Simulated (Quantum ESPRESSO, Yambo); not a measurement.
Two runs on ZnSe (Stilleite).

```
Zn Se
1.0
     0.00000    2.83380    2.83380
     2.83380    0.00000    2.83380
     2.83380    2.83380    0.00000
Zn Se
1 1
Direct
  0.00000 0.00000 0.00000
  0.25000 0.25000 0.25000
```

The cell and positions come from the Crystallography Open Database and are kept as given unless a step says otherwise.

The first (Yambo, G0W0 on PBE, norm-conserving files, 4×4×4 mesh, 188 bands, screening to 231.3 eV, Godby-Needs plasmon pole) moved the gap on the mesh from 1.29 eV to 2.04 eV.

Question: What gap does the second give (Yambo, G0W0 on PBE with spin-orbit coupling, norm-conserving files, 4×4×4 mesh, 160 bands, screening to 136.1 eV, Godby-Needs plasmon pole)?

1.91 eV, that is −0.13 eV from the first. Spin-orbit coupling splits the edge states.

In the G0W0 run levels were corrected at 1 k point alone, so a gap called «on the mesh» is the least over those, and an edge elsewhere would be missed.

The 4×4×4 mesh is coarse for this cell, which bears on the long-range parts of exchange and screening.

Wall times in the study that this comes from, which may hold more runs than are used here (ZnSe, 2 atoms, cutoff 104 Ry), all on 4 MPI ranks of Intel Xeon 6975P-C (Granite Rapids), shared host:

| program | run | level | k-mesh | bands | wall time |
| --- | --- | --- | --- | --- | --- |
| Quantum ESPRESSO's pw.x | SCF | PBE | 6×6×6 | – | 6.5 s |
| Quantum ESPRESSO's pw.x | states at fixed density | PBE | 4×4×4 | 188 | 9.6 s |
| Quantum ESPRESSO's pw.x | SCF | PBE, spin-orbit | 6×6×6 | – | 27 s |
| Quantum ESPRESSO's pw.x | states at fixed density | PBE, spin-orbit | 4×4×4 | 376 | 55 s |

Each time is that of one step. Some steps read the files of earlier runs, which need not all be listed here.

[Paths, hosts, dates, memory and timing lines, banners, echoed tables and standing remarks are left out of the program output.]

[Logs are printed without paths, hosts, clocks, repeated set-up lines and the standing remarks that a program may print on its own settings, such as how far it seeks lower states.]

[Runs of the session that timed out or met a known fault of the program may be left out.]

[Hosts, paths, dates, database ids (printed as entryN), source tags and the programs' standing remarks are cut or masked in the printed files.]

[This study's Quantum ESPRESSO runs used version 7.5.]
